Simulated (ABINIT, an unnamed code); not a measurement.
## AlAs (F-43m): third-order response

Aim: Raman and infrared lines of AlAs (F-43m).

Method: DFT LDA, scalar-relativistic, plane waves, PseudoDojo norm-conserving pseudopotentials, in ABINIT 10.8.3.

This is a report of a sequence of runs, with most program output left out.

### Step 1. Starting point

The structure is cubic, space group F-43m (No. 216). The conventional cell has a = 5.624 Å, b = 5.624 Å, c = 5.624 Å, α = 90.00°, β = 90.00°, γ = 90.00°. Nearest to Al lie 4 As at 2.44 Å. Nearest to As lie 4 Al at 2.44 Å. Farther neighbours are not listed.

### Step 2. Relaxation

The harmonic expansion starts where the forces on the atoms vanish, and stress shifts the frequencies, so cell and atoms are relaxed with tight thresholds.

The starting cell comes from a relaxation made beforehand in the unnamed code (LDA, PseudoDojo NC).

Input file relax.abi:

```
# relaxation
ionmov 2
optcell 2
ecutsm 0.5
dilatmx 1.08
ntime 40
tolmxf 1.0d-05
tolvrs 1.0d-14
prtwf 0
prtden 0
chksymtnons 0

# basis, mesh and filling
ecut 34.0
ngkpt 8 8 8
nshiftk 1
shiftk 0.0 0.0 0.0
istwfk *1
occopt 1
nband 9
nstep 100
diemac 9.0
prtebands 0
prtgsr 0

# cell and atoms
acell 3*1.0 Angstrom
rprim 
    0.0 2.811962448 2.811962448
    2.811962448 0.0 2.811962448
    2.811962448 2.811962448 0.0
ntypat 2
znucl 13 33
natom 2
typat 1 2
xred 
    0.0 0.0 0.0
    0.25 0.25 0.25
pp_dirpath "./pseudo"
pseudos "Al.upf, As.upf"
```

Started as:

```bash
$ OMP_NUM_THREADS=1 mpirun -n 8 abinit relax.abi > relax.log
```

Little changed from the start: no atom moved by 0.005 Å and no cell edge by 0.1 %.

This step gave:

- volume per atom: 22.27 Å³
- pressure: 0.001241 GPa

### Step 3. Ground state

The response is built on these wavefunctions, so the potential is converged far more tightly than an energy would need.

Input file gs.abi:

```
# ground state
tolvrs 1.0d-16
prtden 1
prtwf 1

# basis, mesh and filling
ecut 34.0
ngkpt 8 8 8
nshiftk 1
shiftk 0.0 0.0 0.0
istwfk *1
occopt 1
nband 9
nstep 100
diemac 9.0
prtebands 0
prtgsr 0

# cell and atoms
acell 3*1.0 Angstrom
rprim 
    0.0 2.813276539 2.813276539
    2.813276539 0.0 2.813276539
    2.813276539 2.813276539 0.0
ntypat 2
znucl 13 33
natom 2
typat 1 2
xred 
    0.0 0.0 0.0
    0.25 0.25 0.25
pp_dirpath "./pseudo"
pseudos "Al.upf, As.upf"
```

Started as:

```bash
$ OMP_NUM_THREADS=1 mpirun -n 8 abinit gs.abi > gs.log
```

This step gave:

```yaml
pressure: -10.54 GPa
```

The cell stands at -11 GPa: the relaxation ran with a smoothed cutoff, and the difference is a stress of the finite basis. A stress of this size shows a cutoff too low for these files.

### Step 4. Empty bands

Empty bands on the ground state's density check that the gap assumed so far is there in this cell.

Input file gap.abi:

```
# empty bands on the ground state's density
iscf -2
getden_filepath "gso_DEN"
tolwfr 1.0d-12
nbdbuf 2
prtwf 0

# basis, mesh and filling
ecut 34.0
ngkpt 8 8 8
nshiftk 1
shiftk 0.0 0.0 0.0
istwfk *1
occopt 1
nband 13
nstep 100
diemac 9.0
prtebands 0
prtgsr 0

# cell and atoms
acell 3*1.0 Angstrom
rprim 
    0.0 2.813276539 2.813276539
    2.813276539 0.0 2.813276539
    2.813276539 2.813276539 0.0
ntypat 2
znucl 13 33
natom 2
typat 1 2
xred 
    0.0 0.0 0.0
    0.25 0.25 0.25
pp_dirpath "./pseudo"
pseudos "Al.upf, As.upf"
```

Started as:

```bash
$ OMP_NUM_THREADS=1 mpirun -n 8 abinit gap.abi > gap.log
```

This step gave:

* gap on the k-mesh: 1.326 eV

In this cell the gap on the mesh is 1.3 eV, indirect (smallest direct 2.0 eV), so fixed occupations hold.

### Step 5. Linear response at Γ

The derivative of the wavefunctions by k comes first, since the response to a field is built on it; then the field and the displacements that symmetry doesn't supply are solved at q = 0. By the 2n+1 theorem the first-order wavefunctions also give third derivatives: Raman tensors and the non-linear susceptibility.

It reads the wavefunctions written in step 3.

Input file dfpt_gamma.abi:

```
ndtset 3

# common to the responses
getwfk_filepath "gso_WFK"
kptopt 2
nqpt 1
qpt 0.0 0.0 0.0
asr 0
chneut 0

# d/dk
rfelfd1 2
rfdir1 1 1 1
iscf1 -3
tolwfr1 1.0d-20

# displacements, field
rfphon2 1
rfatpol2 1 2
rfdir2 1 1 1
rfelfd2 3
getddk2 1
tolvrs2 1.0d-10
prepanl2 1
prtden2 1

# third order
optdriver3 5
getden_filepath3 "gso_DEN"
get1den3 2
get1wf3 2
getddk3 1
d3e_pert1_elfd3 1
d3e_pert1_phon3 1
d3e_pert1_atpol3 1 2
d3e_pert1_dir3 1 1 1
d3e_pert2_elfd3 1
d3e_pert2_dir3 1 1 1
d3e_pert3_elfd3 1
d3e_pert3_dir3 1 1 1
usepead3 1
tolvrs3 1.0d-10

# basis, mesh and filling
ecut 34.0
ngkpt 8 8 8
nshiftk 1
shiftk 0.0 0.0 0.0
istwfk *1
occopt 1
nband 9
nstep 100
diemac 9.0
prtebands 0
prtgsr 0

# cell and atoms
acell 3*1.0 Angstrom
rprim 
    0.0 2.813276539 2.813276539
    2.813276539 0.0 2.813276539
    2.813276539 2.813276539 0.0
ntypat 2
znucl 13 33
natom 2
typat 1 2
xred 
    0.0 0.0 0.0
    0.25 0.25 0.25
pp_dirpath "./pseudo"
pseudos "Al.upf, As.upf"
```

Started as:

```bash
$ OMP_NUM_THREADS=1 mpirun -n 8 abinit dfpt_gamma.abi > dfpt_gamma.log
```

Read from the output:

| Item | Value |
| --- | --- |
| miss of the charge sum rule | 0.08222 e |
| largest acoustic frequency at the zone centre before the sum rule | 1.44 cm⁻¹ |
| highest optical zone-centre mode (no LO-TO term) | 358.4 cm⁻¹ |
| lowest optical zone-centre mode | 358.4 cm⁻¹ |
| mean high-frequency dielectric constant | 9.964 |
| largest Born charge in size (third of the trace) | 2.198 e |

Born charge (rows field, columns displacement), before the sum rule (e), principal values of the symmetric part by kind of site:

| atom | atoms with these values | low | middle | high | mean |
| --- | --- | --- | --- | --- | --- |
| Al1 | 1 | 2.12 | 2.12 | 2.12 | 2.12 |
| As2 | 1 | -2.20 | -2.20 | -2.20 | -2.20 |

In full for Al1:

```
2.12 0.00 0.00
0.00 2.12 0.00
0.00 0.00 2.12
```

High-frequency dielectric tensor:

```
9.96 0.00 0.00
0.00 9.96 0.00
0.00 0.00 9.96
```

The acoustic modes at Γ come out as far as 1.4 cm⁻¹ from zero, where they should vanish, a small numerical error; the Born charges miss their sum rule by 0.082 e, too much: mesh or cutoff is short for the field response.

### Step 6. Modes with the sum rule

anaddb reads the merged derivatives, imposes the acoustic sum rule and charge neutrality, and adds the LO-TO term along chosen directions.

Input file anaddb.abi:

```
ddb_filepath "gamma_DDB"
output_file "anaddb.abo"
outdata_prefix "anaddb"
asr 1
chneut 1
enunit 2
eivec 1
nph1l 1
qph1l 0.0 0.0 0.0 1.0
dieflag 1
nph2l 3
qph2l 
    1.0 0.0 0.0 0.0
    0.0 0.0 1.0 0.0
    1.0 1.0 1.0 0.0
nlflag 1
ramansr 1
alphon 1
prtmbm 1
```

Input file mrgddb.in:

```
gamma_DDB
merged
3
dfpt_gammao_DS2_DDB
dfpt_gammao_DS3_DDB
gso_DDB
```

Started as:

```bash
$ mrgddb < mrgddb.in > mrgddb.log
$ OMP_NUM_THREADS=1 anaddb anaddb.abi > anaddb.log
```

Numbers from this step:

```
mean static dielectric constant      : 11.98
highest mode moved by the LO-TO term : 393.0 cm⁻¹
```

No LO-TO term; unit eigenvectors of the mass-weighted matrix, from anaddb's displacements. The modes at Γ (shares of kinetic energy by element, %):

| mode | frequency (cm⁻¹) | symmetry | Al % | As % |
| --- | --- | --- | --- | --- |
| 1 | 0.0 | acoustic | 26 | 74 |
| 2 | 0.0 | acoustic | 26 | 74 |
| 3 | 0.0 | acoustic | 26 | 74 |
| 4 | 358.4 | T2 | 74 | 26 |
| 5 | 358.4 | T2 | 74 | 26 |
| 6 | 358.4 | T2 | 74 | 26 |

Displacements in mode 6 (358.4 cm⁻¹), the largest set to 1:
```
Al1  1.00  0.00  0.00
As2 -0.36  0.00  0.00
```

Trace of the oscillator strength, degenerate modes summed. Lines of the infrared spectrum (strongest = 100):

| position (cm⁻¹) | lines merged | IR intensity, relative |
| --- | --- | --- |
| 358 | 3 | 100 |

From anaddb's Raman susceptibilities, degenerate modes summed; transverse modes, the longitudinal lines of polar modes are not listed. Raman lines, with heights relative to the strongest:

| position (cm⁻¹) | lines merged | Raman activity (Å⁴/amu), powder, relative |
| --- | --- | --- |
| 358 | 3 | 100 |

Static dielectric tensor (ions relaxed, fixed cell):

```
11.98  0.00  0.00
 0.00 11.98  0.00
 0.00  0.00 11.98
```

Non-linear optical d (pm/V). Tensor:

| field along | xx | yy | zz | yz | xz | xy |
| --- | --- | --- | --- | --- | --- | --- |
| x | 0 | 0 | 0 | 34.3 | 0 | 0 |
| y | 0 | 0 | 0 | 0 | 34.3 | 0 |
| z | 0 | 0 | 0 | 0 | 0 | 34.3 |

Before neutrality was imposed the Born charges missed it by 0.082 e, so ε₀, the LO modes and the intensities above are not converged in mesh or cutoff.

### Step 7. Cross-check with the unnamed code

A second program on the same cell, potentials, cutoff and meshes tests the implementation of the phonon response, not its convergence. Its field response is summed in its own way.

This step: DFT LDA, scalar-relativistic, plane waves, PseudoDojo norm-conserving pseudopotentials (unnamed code).

Input file input.yaml:

```yaml
crystal:
  lattice:
    - [0.0, 2.8132765387, 2.8132765387]
    - [2.8132765387, 0.0, 2.8132765387]
    - [2.8132765387, 2.8132765387, 0.0]
  atoms:
    - { symbol: Al, position: [0.0, 0.0, 0.0] }
    - { symbol: As, position: [0.25, 0.25, 0.25] }
kpoints:
  mp_grid: { grid: [8, 8, 8] }
hamiltonian:
  xc: lda
  pseudopotentials: { kind: nc, accuracy: standard }
scf:
  occupations: { method: fixed }
output:
  eigenvalues: true
basis:
  ecutwfc: 925.187
phonons:
  method: dfpt
  dielectric: true
  rigid_motions: translations
  raman: true
```

Started as:

```bash
$ dft run input.yaml --threads 8 --pin off --max-ram 16384MiB --backend cpu --events-out ev --progress --plain --runs-dir out
```

Run time: 50 s. Hardware: 8 threads; peak memory 1.5 GiB; 6 min of CPU time.

Numbers from this step:

```yaml
sum_rule_residual_before_enforcement: 9.11e-4 eV/Å²
miss_of_the_charge_sum_rule: 0.001095 e
estimated_error_of_the_dielectric_tensor: 0.02965
estimated_error_of_the_born_charges: 0.01666 e
mean_high_frequency_dielectric_constant: 9.399
largest_born_charge_in_size_third_of_the_trace: 2.132 e
mean_static_dielectric_constant: 11.37
highest_mode_moved_by_the_lo_to_term: 394.2 cm⁻¹
```

Transverse modes. Lines of the infrared spectrum (strongest = 100):

| position (cm⁻¹) | label | IR intensity ((D/Å)²/amu), degenerate modes summed, relative |
| --- | --- | --- |
| 358 | T2 | 100 |

Activity x (w_L - w)^4 (n + 1)/w, 532 nm, 300 K. Raman lines, with heights relative to the strongest:

| position (cm⁻¹) | label | Stokes intensity, strongest 100 |
| --- | --- | --- |
| 358 | T2 | 100 |

The log warns that the force constants on this k mesh are to be taken as unconverged.

### Step 8. Side by side: ABINIT PseudoDojo and the unnamed code, PseudoDojo

Numbers from this step:

```yaml
root_mean_square_difference: 0 cm⁻¹
largest_difference: 0 cm⁻¹
```

Frequencies side by side, by row:

| q (reciprocal lattice) | mode | ABINIT PseudoDojo (cm⁻¹) | unnamed code, PseudoDojo (cm⁻¹) |
| --- | --- | --- | --- |
| 0 0 0 | 1 | 0 | 0 |
| 0 0 0 | 2 | 0 | 0 |
| 0 0 0 | 3 | 0 | 0 |
| 0 0 0 | 4 | 358.4 | 358.4 |
| 0 0 0 | 5 | 358.4 | 358.4 |
| 0 0 0 | 6 | 358.4 | 358.4 |

The two runs side by side. Further quantities:

| quantity | ABINIT PseudoDojo | unnamed code, PseudoDojo |
| --- | --- | --- |
| mean ε∞ | 9.964 | 9.399 |
| largest Born charge in size (e; the first before, the second after the charge sum rule) | 2.198 | 2.132 |
| summed IR intensity ((D/Å)²/amu) | 16.24 | 15.87 |
| summed Raman activity (Å⁴/amu) | 285.6 | 213.6 |

At the zone centre the largest difference (acoustic modes at Γ apart) is 0.003 % of the highest mode; the summed Raman activity differs by 34 %.

### Step 9. Summary of results

| Quantity | Value |
| --- | --- |
| space group after relaxation | F-43m |
| volume per atom | 22.3 Å³ |
| highest optical zone-centre mode (no LO-TO term) | 358.4 cm⁻¹ |
| highest mode moved by the LO-TO term (probably not converged in the k mesh) | 393.0 cm⁻¹ |
| mean high-frequency dielectric constant (probably not converged in the k mesh) | 9.96 |
| largest Born charge in size (third of the trace) (probably not converged in the k mesh) | 2.20 e |
| mean static dielectric constant (probably not converged in the k mesh) | 12.0 |
| imaginary optical modes at the zone centre (no q mesh in this session) | none |
| largest difference from the unnamed code, PseudoDojo | 0 cm⁻¹ |

What this shows: The largest Raman activity of AlAs (F-43m) lies at 358 cm⁻¹ and the strongest infrared line at 358 cm⁻¹ (transverse modes). At the LDA level the optical modes of AlAs (F-43m) at the zone centre (no LO-TO term) lie at 358 cm⁻¹. The base run prints -11 GPa, mostly the error of a finite basis; the relaxation, with a smoothed cutoff, had brought the cell to rest. An error of this size shows a cutoff that is short for these files. Along the directions run, the highest mode that the macroscopic field moves lies at 393 cm⁻¹. Lattice motion raises the mean dielectric constant from 9.964 to 11.98. The Born charges miss their sum rule by 0.082 e, a sign that the k mesh or the cutoff is short for the field response. The Raman intensities rest on static tensors of the transverse modes; green light lies near or above this gap, where resonance changes them. ε∞, the Born charges and what follows from them are probably not converged in the k mesh. The Lyddane-Sachs-Teller relation holds: (ωLO/ωTO)² is 1.20 and ε₀/ε∞ is 1.20. ABINIT PseudoDojo and the unnamed code, PseudoDojo agree to 0.01 cm⁻¹ (0.003 % of the highest mode compared) on all solved modes but the acoustic ones at Γ, without the LO-TO term. The highest LO mode, which hangs on the field response, is 393 against 394 cm⁻¹. The mean ε∞ is 9.964 against 9.399: the first is summed on the ground state's k mesh, while the unnamed code refines the mesh of its field response. These are harmonic frequencies at zero temperature: anharmonic shifts and linewidths and thermal expansion are left out. The unnamed code warns that the cutoff lies 15 % under the one recommended for these files; agreement at one cutoff is not convergence. The unnamed code's log warns that force constants on this k mesh are to be taken as unconverged, an error that the frequencies of both programs share.

[Host names and launcher messages were left out of these logs when they were recorded.]

[Logs are printed without paths, hosts, clocks, repeated set-up lines and the standing remarks that a program may print on its own settings, such as how far it seeks lower states.]

[Hosts, paths, dates, database ids (printed as entryN), source tags and the programs' standing remarks are cut or masked in the printed files.]
